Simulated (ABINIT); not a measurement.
# Quasiparticle gap of NaHO (R3m) in ABINIT, part 2 of 3

How does a plane-wave GW calculation on NaHO (R3m) run from the first input to the gap?

ABINIT 10.8.3; LDA and many-body steps on it, plane waves. Known limits of the many-body steps: not at the basis limit; coarse k mesh.

So far. Step 2 (Ground state): The gap is direct, at Γ.

## Step 3: Bands along the symmetry lines

Level of this step: DFT, LDA, plane waves, norm-conserving pseudopotentials (ABINIT).

Levels along a band path, at the cheap level, show where the edges lie and whether the meshes to come will hold them.

run.abi reads:

```
acell 3*1.0 Angstrom
rprim 
  1.905653384186 1.100229494321 2.540512334809
  -1.905653384186 1.100229494321 2.540512334809
  -0.000000000000 -2.200458988704 2.540512334782
ntypat 3
znucl 11 1 8
natom 3
typat 1 2 3
xred 
  0.014030000000 0.014030000000 0.014030000000
  0.613306000000 0.613306000000 0.613306000000
  0.485869000000 0.485869000000 0.485869000000
pp_dirpath "pseudos"
pseudos "Na.upf, H.upf, O.upf"
ecut 38
iscf -2
irdden 1
kptopt 0
nkpt 59
kpt 
  0.00000000 0.00000000 0.00000000
  0.06250000 0.06250000 0.06250000
  0.12500000 0.12500000 0.12500000
  0.18750000 0.18750000 0.18750000
  0.25000000 0.25000000 0.25000000
  0.31250000 0.31250000 0.31250000
  0.37500000 0.37500000 0.37500000
  0.43750000 0.43750000 0.43750000
  0.50000000 0.50000000 0.50000000
  0.52603725 0.47396275 0.50000000
  0.55207450 0.44792550 0.50000000
  0.57811176 0.42188824 0.50000000
  0.60414901 0.39585099 0.50000000
  0.63018626 0.36981374 0.50000000
  0.65622351 0.34377649 0.50000000
  0.68226077 0.31773923 0.50000000
  0.70829802 0.29170198 0.50000000
  0.50000000 -0.29170198 0.29170198
  0.50000000 -0.25523923 0.25523923
  0.50000000 -0.21877649 0.21877649
  0.50000000 -0.18231374 0.18231374
  0.50000000 -0.14585099 0.14585099
  0.50000000 -0.10938824 0.10938824
  0.50000000 -0.07292550 0.07292550
  0.50000000 -0.03646275 0.03646275
  0.50000000 0.00000000 0.00000000
  0.43750000 0.00000000 0.00000000
  0.37500000 0.00000000 0.00000000
  0.31250000 0.00000000 0.00000000
  0.25000000 0.00000000 0.00000000
  0.18750000 0.00000000 0.00000000
  0.12500000 0.00000000 0.00000000
  0.06250000 0.00000000 0.00000000
  0.00000000 0.00000000 0.00000000
  0.04948137 -0.04948137 0.00000000
  0.09896275 -0.09896275 0.00000000
  0.14844412 -0.14844412 0.00000000
  0.19792550 -0.19792550 0.00000000
  0.24740687 -0.24740687 0.00000000
  0.29688824 -0.29688824 0.00000000
  0.34636962 -0.34636962 0.00000000
  0.39585099 -0.39585099 -0.00000000
  0.60414901 0.00000000 0.39585099
  0.59113038 0.00000000 0.40886962
  0.57811176 0.00000000 0.42188824
  0.56509313 0.00000000 0.43490687
  0.55207450 0.00000000 0.44792550
  0.53905588 0.00000000 0.46094412
  0.52603725 0.00000000 0.47396275
  0.51301863 0.00000000 0.48698137
  0.50000000 0.00000000 0.50000000
  0.43750000 0.00000000 0.43750000
  0.37500000 0.00000000 0.37500000
  0.31250000 0.00000000 0.31250000
  0.25000000 0.00000000 0.25000000
  0.18750000 0.00000000 0.18750000
  0.12500000 0.00000000 0.12500000
  0.06250000 0.00000000 0.06250000
  0.00000000 0.00000000 0.00000000
istwfk *1
nband 15
nbdbuf 2
tolwfr 1e-08
nstep 40
prtwf 0
prtvol 0
indata_prefix "in"
outdata_prefix "out"
tmpdata_prefix "tmp"
```

Launch:

```
$ OMP_NUM_THREADS=1 mpirun -n 4 abinit run.abi > log
```

Numbers of over 12 decimals in the logs are rounded to 6 here.

Log:

```text
.Version 10.8.3 of ABINIT. v10.8.2 released Aug 2026.

 Symmetries : space group R3 m (#160); Bravais hR (rhombohedral)
[... echo of the input left out ...]
== DATASET  1 ==================================================================
-   mpi_nproc: 4, omp_nthreads: 1 (-1 if OMP is not activated)

--- !DatasetInfo
iteration_state: {dtset: 1, }
dimensions: {natom: 3, nkpt: 59, mband: 15, nsppol: 1, nspinor: 1, nspden: 1, mpw: 2432, }
cutoff_energies: {ecut:  38.0, pawecutdg:  -1.0, }
electrons: {nelect:   1.60000000E+01, charge:   0.00000000E+00, occopt:   1.00000000E+00, tsmear:   1.00000000E-02, }

 Real(R)+Recip(G) space primitive vectors, cartesian coordinates (Bohr,Bohr^-1):
 R(1)=  3.6011630  2.0791324  4.8008725  G(1)=  0.1388440  0.0801616  0.0694318
 R(2)= -3.6011630  2.0791324  4.8008725  G(2)= -0.1388440  0.0801616  0.0694318
 R(3)=  0.0000000 -4.1582648  4.8008725  G(3)=  0.0000000 -0.1603233  0.0694318
 Unit cell volume ucvol=  2.1567329E+02 bohr^3
 Angles (23,13,12)=  6.90815328E+01  6.90815328E+01  6.90815328E+01 degrees

 getcut: wavevector=  0.0000  0.0000  0.0000  ngfft=  36  36  36
         ecut(hartree)=     38.000   => boxcut(ratio)=   2.04363

--- Pseudopotential description ------------------------------------------------
- Na Generated using ONCVPSP code by D. R. Hamann
- 11.00000   9.00000  180309                  znucl, zion, pspdat
12 -1012 1 -1 1968                            pspcod,pspxc,lmax,lloc,mmax
     nproj     2     2     0
  pspatm : epsatm=    9.37365322
         --- l  ekb(1:nproj) -->
             0    2.664741   -0.674314
             1   -6.796556   -2.419774
 pspatm: atomic psp has been read  and splines computed

- H Generated using ONCVPSP code by D. R. Hamann
-  1.00000   1.00000  180309                  znucl, zion, pspdat
12 -1012 1 -1 1180                            pspcod,pspxc,lmax,lloc,mmax
     nproj     2     1     0
  pspatm : epsatm=    0.35439867
         --- l  ekb(1:nproj) -->
             0   -1.665338   -0.519510
             1   -0.275071
 pspatm: atomic psp has been read  and splines computed

- O Generated using ONCVPSP code by D. R. Hamann
-  8.00000   6.00000  201201                  znucl, zion, pspdat
12 -1012 2 -1 926                             pspcod,pspxc,lmax,lloc,mmax
     nproj     2     2     1
  pspatm : epsatm=    6.27558587
         --- l  ekb(1:nproj) -->
[...]
2   -1.033686
 pspatm: atomic psp has been read  and splines computed

--------------------------------------------------------------------------------

================================================================================
 prteigrs : about to open file out_EIG
 Non-SCF case, kpt    1 (  0.00000  0.00000  0.00000), residuals and eigenvalues=
  3.09E-09  4.49E-09  6.53E-09  1.60E-09  7.65E-09  6.53E-09  2.83E-09  5.31E-09
  2.21E-09  1.75E-09  7.84E-09  3.78E-09  6.25E-09  5.25E-09  8.24E-08
[...]
6.99E-09  2.74E-09  1.19E-09  3.90E-09  2.72E-09  3.04E-09  2.00E-08
[...]
Non-SCF case, kpt   58 (  0.06250  0.00000  0.06250), residuals and eigenvalues=
[...]
Non-SCF case, kpt   59 (  0.00000  0.00000  0.00000), residuals and eigenvalues=
[...]
-1.8105E+00 -7.9962E-01 -7.9962E-01 -7.9887E-01 -6.4460E-01 -1.4598E-01
 -2.5807E-02 -2.5807E-02  8.7194E-02  4.4655E-01  4.4655E-01  4.5892E-01
[...]
--- !ResultsGS
iteration_state: {dtset: 1, }
comment   : Summary of ground state results
lattice_vectors:
- [  3.6011630,   2.0791324,   4.8008725, ]
- [ -3.6011630,   2.0791324,   4.8008725, ]
- [ -0.0000000,  -4.1582648,   4.8008725, ]
lattice_lengths: [   6.35134,    6.35134,    6.35134, ]
lattice_angles: [ 69.082,  69.082,  69.082, ] # degrees, (23, 13, 12)
lattice_volume:   2.1567329E+02
convergence: {deltae:  0.000E+00, res2:  0.000E+00, residm:  9.995E-09, diffor:  0.000E+00, }
etotal    :  -6.27573948E+01
entropy   :   0.00000000E+00
fermie    :  -2.58065891E-02
cartesian_stress_tensor: null
pressure_GPa: null
xred      :
- [  1.4030E-02,   1.4030E-02,   1.4030E-02, Na]
- [  6.1331E-01,   6.1331E-01,   6.1331E-01,  H]
- [  4.8587E-01,   4.8587E-01,   4.8587E-01,  O]
cartesian_forces: null
force_length_stats: {min: null, max: null, mean: null, }

 Integrated electronic density in atomic spheres:
 ------------------------------------------------
 Atom  Sphere_radius  Integrated_density
[...]
================================================================================

 ----iterations are completed or convergence reached----

 Mean square residual over all n,k,spin=   40.089E-10; max=  99.948E-10
 reduced coordinates (array xred) for    3 atoms
[...]
0.613306000000      0.613306000000      0.613306000000
       0.485869000000      0.485869000000      0.485869000000

 cartesian coordinates (angstrom) at end:
    1     -0.000000    -8.7e-13     0.106930
    2     -0.000000    -3.803e-11     4.674334
    3      0.000000    -3.012e-11     3.703069
 length scales=  1.889726125908  1.889726125908  1.889726125908 bohr
              =  1.000000000000  1.000000000000  1.000000000000 angstroms
 prteigrs : about to open file out_EIG
 Eigenvalues (hartree) for nkpt=  59  k points:
 kpt#   1, nband= 15, wtk=  1.00000, kpt=  0.0000  0.0000  0.0000 (reduced coord)
[...]
kpt#   2, nband= 15, wtk=  1.00000, kpt=  0.0625  0.0625  0.0625 (reduced coord)
[...]
kpt#   3, nband= 15, wtk=  1.00000, kpt=  0.1250  0.1250  0.1250 (reduced coord)
[...]
kpt#  58, nband= 15, wtk=  1.00000, kpt=  0.0625  0.0000  0.0625 (reduced coord)
  -1.81050   -0.79974   -0.79967   -0.79896   -0.64390   -0.14807   -0.02891   -0.02704
   0.09484    0.42754    0.44791    0.46854    0.59884    0.62853    0.64019
 kpt#  59, nband= 15, wtk=  1.00000, kpt=  0.0000  0.0000  0.0000 (reduced coord)
  -1.81051   -0.79962   -0.79962   -0.79887   -0.64460   -0.14598   -0.02581   -0.02581
   0.08719    0.44655    0.44655    0.45892    0.59542    0.63627    0.63627

== END DATASET(S) ==============================================================
================================================================================

 -outvars: echo values of variables after computation  --------
            nband          15
             nkpt          59
          spgroup         160
 [... the other variables as echoed above ...]

 Calculation completed.
```

The job ended after 6 s (4 MPI ranks of Arm Neoverse V2, shared host; peak memory 0.27 GiB).

This step gave:

| Property | Result |
| --- | --- |
| gap | 3.075 eV |
| k of the valence top | 0, 0, 0 |
| k of the conduction bottom | 0, 0, 0 |
| least direct gap | 3.075 eV |

The gap is 3.075 eV, as in the run before at this level.

The electronic bands at the labelled points (eV, zero at the top of the highest filled band; v1 is the highest filled band, c1 the lowest empty one):

| point | v4 | v3 | v2 | v1 | c1 | c2 | c3 | c4 |
| --- | --- | --- | --- | --- | --- | --- | --- | --- |
| Γ | -16.84 | -3.27 | 0.00 | 0.00 | 3.07 | 12.85 | 12.85 | 13.19 |
| halfway | -16.58 | -4.30 | -0.28 | -0.28 | 5.31 | 10.03 | 13.48 | 13.48 |
| T | -16.31 | -5.07 | -0.53 | -0.53 | 7.00 | 9.61 | 12.93 | 12.93 |
| halfway | -16.34 | -4.91 | -0.71 | -0.58 | 7.50 | 9.64 | 11.59 | 13.01 |
| H2 | -16.40 | -4.54 | -0.91 | -0.77 | 8.13 | 9.94 | 10.30 | 12.34 |
| jump to H0 | -16.40 | -4.54 | -0.91 | -0.77 | 8.13 | 9.94 | 10.30 | 12.34 |
| halfway | -16.48 | -4.12 | -1.18 | -0.59 | 7.19 | 9.16 | 11.59 | 13.69 |
| L | -16.50 | -4.06 | -1.34 | -0.10 | 6.18 | 8.92 | 13.59 | 14.61 |
| halfway | -16.67 | -3.63 | -0.89 | -0.05 | 4.69 | 10.32 | 13.39 | 14.33 |
| Γ | -16.84 | -3.27 | 0.00 | 0.00 | 3.07 | 12.85 | 12.85 | 13.19 |
| halfway | -16.61 | -3.66 | -1.21 | -0.24 | 5.44 | 10.28 | 12.16 | 14.77 |
| S0 | -16.46 | -4.32 | -1.04 | -0.62 | 7.75 | 9.44 | 9.99 | 13.67 |
| jump to S2 | -16.46 | -4.32 | -1.04 | -0.62 | 7.75 | 9.44 | 9.99 | 13.67 |
| halfway | -16.46 | -4.41 | -0.85 | -0.66 | 7.88 | 8.96 | 10.01 | 13.59 |
| F | -16.46 | -4.44 | -0.77 | -0.68 | 7.90 | 8.79 | 10.01 | 13.63 |
| halfway | -16.62 | -3.94 | -0.57 | -0.41 | 5.40 | 9.87 | 13.28 | 13.28 |
| Γ | -16.84 | -3.27 | 0.00 | 0.00 | 3.07 | 12.85 | 12.85 | 13.19 |

The electronic bands as a text plot (rows in eV, shown from -8.0 to 9.1 only; labels by their first letter):

```
    8.7 |                    +++++                   +++++
    8.0 |             +++++                        ++++++
    7.3 |          +++     ++                     +      +
    6.6 |       +++          +++                 +        +
    5.9 |      +                +++            ++
    5.2 |    ++                    +          +            +
    4.5 |   +                       +++      +              ++
    3.7 |  +                           +   ++                 +
    3.0 |++                             +++                    ++
    2.3 |
    1.6 |
    0.9 |
    0.2 |***                   ***************                ***
   -0.5 |   *******************      ***   ** *****************
   -1.2 |               *************        ********
   -2.0 |
   -2.7 |
   -3.4 |***                        ***********             *****
   -4.1 |   ***          ***********           *************
   -4.8 |      **********
   -5.5 |
   -6.2 |
   -6.9 |
   -7.6 |
         Γ         T   H|H      L        Γ        S|S F         Γ
```

## Step 4: Empty states on the mesh, 4×4×4 mesh, 25 bands

The sums over transitions need many empty states on a uniform mesh; this step solves for them.

run.abi reads:

```
acell 3*1.0 Angstrom
rprim 
  1.905653384186 1.100229494321 2.540512334809
  -1.905653384186 1.100229494321 2.540512334809
  -0.000000000000 -2.200458988704 2.540512334782
ntypat 3
znucl 11 1 8
natom 3
typat 1 2 3
xred 
  0.014030000000 0.014030000000 0.014030000000
  0.613306000000 0.613306000000 0.613306000000
  0.485869000000 0.485869000000 0.485869000000
pp_dirpath "pseudos"
pseudos "Na.upf, H.upf, O.upf"
ecut 38
ngkpt 4 4 4
nshiftk 1
shiftk 0 0 0
kptopt 1
chksymbreak 0
iscf -2
irdden 1
istwfk *1
nband 25
nbdbuf 4
tolwfr 1e-09
nstep 60
prtvol 0
indata_prefix "in"
outdata_prefix "out"
tmpdata_prefix "tmp"
```

Log:

```text
.Version 10.8.3 of ABINIT. v10.8.2 released Aug 2026.

 Symmetries : space group R3 m (#160); Bravais hR (rhombohedral)
[... echo of the input left out ...]
== DATASET  1 ==================================================================
-   mpi_nproc: 4, omp_nthreads: 1 (-1 if OMP is not activated)

--- !DatasetInfo
iteration_state: {dtset: 1, }
dimensions: {natom: 3, nkpt: 13, mband: 25, nsppol: 1, nspinor: 1, nspden: 1, mpw: 2428, }
cutoff_energies: {ecut:  38.0, pawecutdg:  -1.0, }
electrons: {nelect:   1.60000000E+01, charge:   0.00000000E+00, occopt:   1.00000000E+00, tsmear:   1.00000000E-02, }

 Real(R)+Recip(G) space primitive vectors, cartesian coordinates (Bohr,Bohr^-1):
 R(1)=  3.6011630  2.0791324  4.8008725  G(1)=  0.1388440  0.0801616  0.0694318
 R(2)= -3.6011630  2.0791324  4.8008725  G(2)= -0.1388440  0.0801616  0.0694318
 R(3)=  0.0000000 -4.1582648  4.8008725  G(3)=  0.0000000 -0.1603233  0.0694318
 Unit cell volume ucvol=  2.1567329E+02 bohr^3
 Angles (23,13,12)=  6.90815328E+01  6.90815328E+01  6.90815328E+01 degrees

 getcut: wavevector=  0.0000  0.0000  0.0000  ngfft=  36  36  36
         ecut(hartree)=     38.000   => boxcut(ratio)=   2.04363

--- Pseudopotential description ------------------------------------------------
- Na Generated using ONCVPSP code by D. R. Hamann
- 11.00000   9.00000  180309                  znucl, zion, pspdat
12 -1012 1 -1 1968                            pspcod,pspxc,lmax,lloc,mmax
     nproj     2     2     0
  pspatm : epsatm=    9.37365322
         --- l  ekb(1:nproj) -->
             0    2.664741   -0.674314
             1   -6.796556   -2.419774
 pspatm: atomic psp has been read  and splines computed

- H Generated using ONCVPSP code by D. R. Hamann
-  1.00000   1.00000  180309                  znucl, zion, pspdat
12 -1012 1 -1 1180                            pspcod,pspxc,lmax,lloc,mmax
     nproj     2     1     0
  pspatm : epsatm=    0.35439867
         --- l  ekb(1:nproj) -->
             0   -1.665338   -0.519510
             1   -0.275071
 pspatm: atomic psp has been read  and splines computed

- O Generated using ONCVPSP code by D. R. Hamann
-  8.00000   6.00000  201201                  znucl, zion, pspdat
12 -1012 2 -1 926                             pspcod,pspxc,lmax,lloc,mmax
     nproj     2     2     1
  pspatm : epsatm=    6.27558587
         --- l  ekb(1:nproj) -->
[...]
2   -1.033686
 pspatm: atomic psp has been read  and splines computed

--------------------------------------------------------------------------------

================================================================================
 prteigrs : about to open file out_EIG
 Non-SCF case, kpt    1 (  0.00000  0.00000  0.00000), residuals and eigenvalues=
  2.06E-10  3.31E-10  7.87E-10  5.61E-11  3.96E-10  6.91E-11  1.43E-10  7.76E-10
  1.91E-10  2.08E-10  8.84E-10  7.17E-10  3.75E-10  2.39E-10  5.40E-10  1.18E-10
  3.24E-10  5.60E-10  8.24E-11  2.55E-10  7.17E-10  4.28E-10  5.33E-09  1.05E-06
  8.51E-06
 -1.8105E+00 -7.9962E-01 -7.9962E-01 -7.9887E-01 -6.4460E-01 -1.4598E-01
 -2.5807E-02 -2.5807E-02  8.7194E-02  4.4655E-01  4.4655E-01  4.5892E-01
  5.9542E-01  6.3627E-01  6.3627E-01  7.0792E-01  7.0792E-01  8.2733E-01
  9.4200E-01  9.4200E-01  9.4787E-01  1.0656E+00  1.2688E+00  1.2688E+00
  1.2902E+00
 prteigrs : prtvol=0 or 1, do not print more k-points.

--- !ResultsGS
iteration_state: {dtset: 1, }
comment   : Summary of ground state results
lattice_vectors:
- [  3.6011630,   2.0791324,   4.8008725, ]
- [ -3.6011630,   2.0791324,   4.8008725, ]
- [ -0.0000000,  -4.1582648,   4.8008725, ]
lattice_lengths: [   6.35134,    6.35134,    6.35134, ]
lattice_angles: [ 69.082,  69.082,  69.082, ] # degrees, (23, 13, 12)
lattice_volume:   2.1567329E+02
convergence: {deltae:  0.000E+00, res2:  0.000E+00, residm:  9.855E-10, diffor:  0.000E+00, }
etotal    :  -6.27573948E+01
entropy   :   0.00000000E+00
fermie    :  -2.58065891E-02
cartesian_stress_tensor: null
pressure_GPa: null
xred      :
- [  1.4030E-02,   1.4030E-02,   1.4030E-02, Na]
- [  6.1331E-01,   6.1331E-01,   6.1331E-01,  H]
- [  4.8587E-01,   4.8587E-01,   4.8587E-01,  O]
cartesian_forces: null
force_length_stats: {min: null, max: null, mean: null, }

 Integrated electronic density in atomic spheres:
 ------------------------------------------------
 Atom  Sphere_radius  Integrated_density
[...]
================================================================================

 ----iterations are completed or convergence reached----

 Mean square residual over all n,k,spin=   36.562E-11; max=  98.548E-11
 reduced coordinates (array xred) for    3 atoms
[...]
0.613306000000      0.613306000000      0.613306000000
       0.485869000000      0.485869000000      0.485869000000

 cartesian coordinates (angstrom) at end:
    1     -0.000000    -8.7e-13     0.106930
    2     -0.000000    -3.803e-11     4.674334
    3      0.000000    -3.012e-11     3.703069
 length scales=  1.889726125908  1.889726125908  1.889726125908 bohr
              =  1.000000000000  1.000000000000  1.000000000000 angstroms
 prteigrs : about to open file out_EIG
 Eigenvalues (hartree) for nkpt=  13  k points:
 kpt#   1, nband= 25, wtk=  0.01563, kpt=  0.0000  0.0000  0.0000 (reduced coord)
  -1.81051   -0.79962   -0.79962   -0.79887   -0.64460   -0.14598   -0.02581   -0.02581
   0.08719    0.44655    0.44655    0.45892    0.59542    0.63627    0.63627    0.70792
   0.70792    0.82733    0.94200    0.94200    0.94787    1.06558    1.26880    1.26880
   1.29021
 prteigrs : prtvol=0 or 1, do not print more k-points.

== END DATASET(S) ==============================================================
================================================================================

 -outvars: echo values of variables after computation  --------
            nband          25
             nkpt          13
          spgroup         160
 [... the other variables as echoed above ...]

 Calculation completed.
```

Elapsed: 3.7 s, on 4 MPI ranks; peak memory 0.25 GiB; 15 s of CPU time.

This step gave:

```yaml
gap: 3.075 eV
k_of_the_valence_top: 0, 0, 0
k_of_the_conduction_bottom: 0, 0, 0
least_direct_gap: 3.075 eV
k_points_computed: 13
lowest_point_of_the_top_converged_band_above_the_valence_top: 26.50 eV
```

On this mesh the gap is 3.075 eV.

[end of part 2 of 3]

[Paths, hosts, dates, memory and timing lines, banners, echoed tables and standing remarks are left out of the program output.]

[Logs are printed without paths, hosts, clocks, repeated set-up lines and the standing remarks that a program may print on its own settings, such as how far it seeks lower states.]

[Runs of the session that timed out or met a known fault of the program may be left out.]

[Hosts, paths, dates, database ids (printed as entryN), source tags and the programs' standing remarks are cut or masked in the printed files.]

[G0W0 gaps are taken among the corrected bands and points alone; a level outside them can change the order at an edge.]

[Where the unnamed code stands beside ABINIT at settings called matched, ABINIT's density can come from a denser mesh and the files from another edition; pairs whose starting gaps differed by over 0.03 eV were left out, so agreement reads better than it is.]
